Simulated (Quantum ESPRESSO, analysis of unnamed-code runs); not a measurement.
# SiC (P6_3mc):V_Si, the line between charges +1/0 (Quantum ESPRESSO), part 2 of 2

How strongly does a change of charge (+1/0) at V_Si couple to the lattice of SiC (P6_3mc)? Model: a cell of 108 host atoms with 1 Si taken out and 1 V put in.

Quantum ESPRESSO 7.5; Quantum ESPRESSO plane-wave DFT, PBE, GBRV 1.5 PBE potentials; two charge states of a defect supercell and the line between their minima.

So far: Starting point; Relaxation at charge +1; Relaxation at charge 0.

### Step 3. Relaxation at charge 0 (continued)

Level of this step: Quantum ESPRESSO plane-wave DFT, PBE, GBRV 1.5 PBE potentials; relaxation of all atoms of a defect supercell at fixed charge in a uniform background (Quantum ESPRESSO).

Step by step:

```tsv
step	energy less that of the first step (eV)
0	0.0000
1	-0.7928
2	-0.9640
3	-0.9874
4	-1.0016
5	-1.0055
6	-1.0088
7	-1.0100
8	-1.0105
9	-1.0107
10	-1.0109
```

The atoms that moved most (Å):

```tsv
atom	dx	dy	dz	length
C107	0.073	0.052	0.014	0.091
C104	-0.038	0.018	-0.066	0.078
C59	-0.013	-0.060	0.033	0.070
C71	-0.047	0.034	0.022	0.062
Si51	-0.010	0.001	0.043	0.044
Si65	-0.043	-0.008	0.004	0.044
Si25	-0.002	-0.015	0.040	0.043
C31	0.003	0.015	-0.038	0.041
```

Levels next to the filling edge at the end (bands from 1, the run's own zero):

```tsv
spin	band	energy (eV)	filled by count
up	217	9.139	yes
up	218	9.406	yes
up	219	9.422	yes
up	220	9.427	yes
up	221	10.732	yes
up	222	10.859	no
up	223	11.672	no
up	224	12.035	no
up	225	12.075	no
up	226	12.229	no
down	216	9.139	yes
down	217	9.140	yes
down	218	9.414	yes
down	219	9.426	yes
down	220	9.429	yes
down	221	11.267	no
down	222	11.820	no
down	223	11.910	no
down	224	12.169	no
down	225	12.175	no
```

First to last step the energy falls by 1.011 eV; the largest move, 0.09 Å, is that of C107.

### Step 4. Single points along the line

The straight line between the two minima reduces the change of structure to one coordinate; points past both ends test how harmonic the wells are.

R(λ) = R₀ + λ (R₁ − R₀), centre of mass held: λ = 0 is the minimum of charge 0, λ = 1 that of charge +1. One of the runs, charge +1 at λ = 0:

File pw.in:

```
&CONTROL
  calculation = 'scf'
  prefix = 'pwscf'
  outdir = './tmp'
  pseudo_dir = './pseudo'
  tprnfor = .true.
  disk_io = 'low'
/
&SYSTEM
  ibrav = 0
  nat = 108
  ntyp = 3
  ecutwfc = 45
  ecutrho = 360
  nbnd = 228
  occupations = 'smearing'
  smearing = 'fd'
  degauss = 0.00073499
  tot_charge = 1
  nosym = .true.
/
&ELECTRONS
  conv_thr = 1d-07
  electron_maxstep = 100
  mixing_beta = 0.5
  startingpot = 'file'
  startingwfc = 'file'
/
ATOMIC_SPECIES
Si    28.0850 si_pbe_v1.uspp.F.UPF
C     12.0110 c_pbe_v1.2.uspp.F.UPF
V     50.9415 v_pbe_v1.4.uspp.F.UPF
CELL_PARAMETERS angstrom
   9.2819162682    0.0000000000    0.0000000000
  -4.6409581341    8.0383754517    0.0000000000
   0.0000000000    0.0000000000   15.1809874340
ATOMIC_POSITIONS angstrom
Si    -0.0027811144    1.7858075021   12.6478660628
Si     1.5411631990    0.8911225711    5.0543656462
[... 2 atom lines left out ...]
Si    -0.0047326851    0.0022808224    7.5848332974
[... 53 atom lines left out ...]
C      3.0961438726    3.4965575520    8.2496146337
[... 11 atom lines left out ...]
C      1.4791567627    6.2870456359    8.2222962068
[... 29 atom lines left out ...]
V      3.0941437219    5.3541225606    7.6036068406
[... 2 atom lines left out ...]
C      3.0784311410    5.3628997255    5.6149846047
[... 2 atom lines left out ...]
C      4.7040854237    6.2810734272    8.2507768901
C      3.0894332770    7.1463510713    0.6279224856
K_POINTS gamma
```

Started as:

```console
$ OMP_NUM_THREADS=1 mpirun -n 8 pw.x -in pw.in > pw.out
```

Log:

```text
[shortened: banners, details of potentials and solvers, and blank lines are left out]
[banner, memory and clock lines left out]
     gamma-point specific algorithms are used
     one sub-group per band group will be used
     bravais-lattice index     =            0
     lattice parameter (alat)  =      17.5403  a.u.
     unit-cell volume          =    7643.6810 (a.u.)^3
     number of atoms/cell      =          108
     number of atomic types    =            3
     number of electrons       =       440.00
     number of Kohn-Sham states=          228
     kinetic-energy cutoff     =      45.0000  Ry
     charge density cutoff     =     360.0000  Ry
     scf convergence threshold =      1.0E-07
     mixing beta               =       0.5000
     number of iterations used =            8  plain     mixing
     Exchange-correlation=  SLA  PW   PBX  PBC
                           (   1   4   3   4   0   0   0)
     crystal axes: (cart. coord. in units of alat)
[...]
The initial density is read from file :
     ./tmp/pwscf.save/charge-density
     Self-consistent Calculation
     iteration #  1     ecut=    45.00 Ry     beta= 0.50
     total energy              =   -1274.60748894 Ry
     estimated scf accuracy    <       1.67094599 Ry
     iteration #  2     ecut=    45.00 Ry     beta= 0.50
[...]
total energy              =   -1275.47418498 Ry
     estimated scf accuracy    <       0.00000058 Ry
     iteration # 14     ecut=    45.00 Ry     beta= 0.50
[...]
k = 0.0000 0.0000 0.0000 ( 19510 PWs)   bands (ev):
   -55.1715 -29.1111 -29.0212 -29.0192  -5.8711  -5.3242  -5.3004  -4.1175
[...]
the Fermi energy is     9.9551 ev
!    total energy              =   -1275.47418503 Ry
     estimated scf accuracy    <       0.00000005 Ry
[...]
convergence has been achieved in  14 iterations
     Forces acting on atoms (cartesian axes, Ry/au):
     atom    1 type  1   force =    -0.00112534    0.00055257    0.00539669
[...]
Total force =     0.142532     Total SCF correction =     0.000622
```

Energies over each state's relaxed minimum (eV):

```tsv
λ	Q (amu½ Å)	charge +1	charge 0
-0.4	-0.227	0.3896	0.0322
0	0.000	0.1998	0.0000
0.5	0.284	0.0501	0.0500
1	0.568	0.0000	0.2002
1.4	0.795	0.0331	0.3923 *
```

A star marks a point with partly filled levels or a much changed spin density, which may lie on another state.

### Step 5. Configuration-coordinate diagram

Each curve is fitted by a parabola E = ½ Ω² Q² through its minimum; S = relaxation energy / ħΩ. Starred points are left out of the fits.

ΔQ = 0.568 amu½ Å, ΔR = 0.133 Å, modal mass 18.4 amu.

```tsv
state	ħΩ (meV)	relaxation energy (eV)	S	largest miss (meV)
charge +1	71.8	0.200	2.78	1.2
charge 0	72.0	0.200	2.78	0.2
```

### Step 6. What came out

| Quantity | Value |
| --- | --- |
| ΔQ | 0.57 amu½ Å |
| relaxation energy of charge plus 1 | 0.20 eV |
| relaxation energy of charge 0 | 0.20 eV |
| Huang–Rhys factor of charge 0 | 2.8 |

What this shows: The change of charge moves the atoms by ΔQ = 0.57 amu½ Å, and the cell's lattice takes up 0.20 eV (charge +1) and 0.20 eV (charge 0). From the minimum of charge 0 to that of charge +1 the largest moves are about 0.07 Å, by C104, 2.0 Å from the defect's centre. These are differences at fixed charge from uncorrected cell energies; ions beyond the cell can't answer, so in an ionic host they are too small. No level is placed here, since that needs the host's edges and a correction. Limits: one start from small random displacements, which can miss a deeper distorted minimum; one cell of 108 atoms at the zone centre, images 9.3 Å apart; that one point can miss the host's band edges, so a level near an edge may be bound by the sampling alone; PBE makes the gap too small and tends to spread out bound carriers.

[Logs are printed without paths, hosts, clocks, repeated set-up lines and the standing remarks that a program may print on its own settings, such as how far it seeks lower states.]

[Hosts, paths, dates, database ids (printed as entryN), source tags and the programs' standing remarks are cut or masked in the printed files.]
